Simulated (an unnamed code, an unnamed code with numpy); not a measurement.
Entries from a set of simulations; values are calculated unless marked as measured.

```xyz
6
Lattice="-1.999 1.999 5.327 1.999 -1.999 5.327 1.999 1.999 -5.327" Properties=species:S:1:pos:R:3 pbc="T T T" subject="ZrO2: band edges, effective masses and transport" method="DFT PBEsol, scalar-relativistic, plane waves, PAW; PAW set soft_1" program="unnamed code and the unnamed code with numpy post-processing" settings_of_one_run="cutoff 600 eV, 8×8×8 k-mesh, fixed occupations, PAW set soft 1" cost="6 runs, 83 s in all on 4 threads of Intel Xeon Platinum 8259CL at 2.50GHz (Skylake/Cascade Lake), shared host (the runs of this entry)" notes="Semilocal functionals usually give gaps that are too small, and light masses that are too light along with them. Spin–orbit coupling is left out, which can shift and split bands of the heavier elements." gap="3.905 eV, indirect" valence_band_maximum="M" conduction_band_minimum="Γ" electron_masses_m="0.443, 0.443, 2.27" hole_masses_along_100_from_the_top_branch_down_m="1.37, 0.655" hole_masses_along_001_from_the_top_branch_down_m="3.47, 3.47" seebeck_coefficient_at_300_k_n_type_1e19_cm_minus3_x_y_z="-265, -265, -266 µV/K" seebeck_coefficient_at_300_k_p_type_1e19_cm_minus3_x_y_z="534, 534, 542 µV/K"
Zr    0.000    0.000    0.000
Zr    0.000    1.999    2.663
O     0.000    0.000    8.509
O     0.000    0.000    2.145
O     0.000    1.999    4.808
O     0.000    1.999    0.518
```

[Launcher and loader lines and one remark on files are left out of these logs.]

[Logs are printed without paths, hosts, clocks, repeated set-up lines and the standing remarks that a program may print on its own settings, such as how far it seeks lower states.]

[Hosts, paths, dates, database ids (printed as entryN), source tags and the programs' standing remarks are cut or masked in the printed files.]
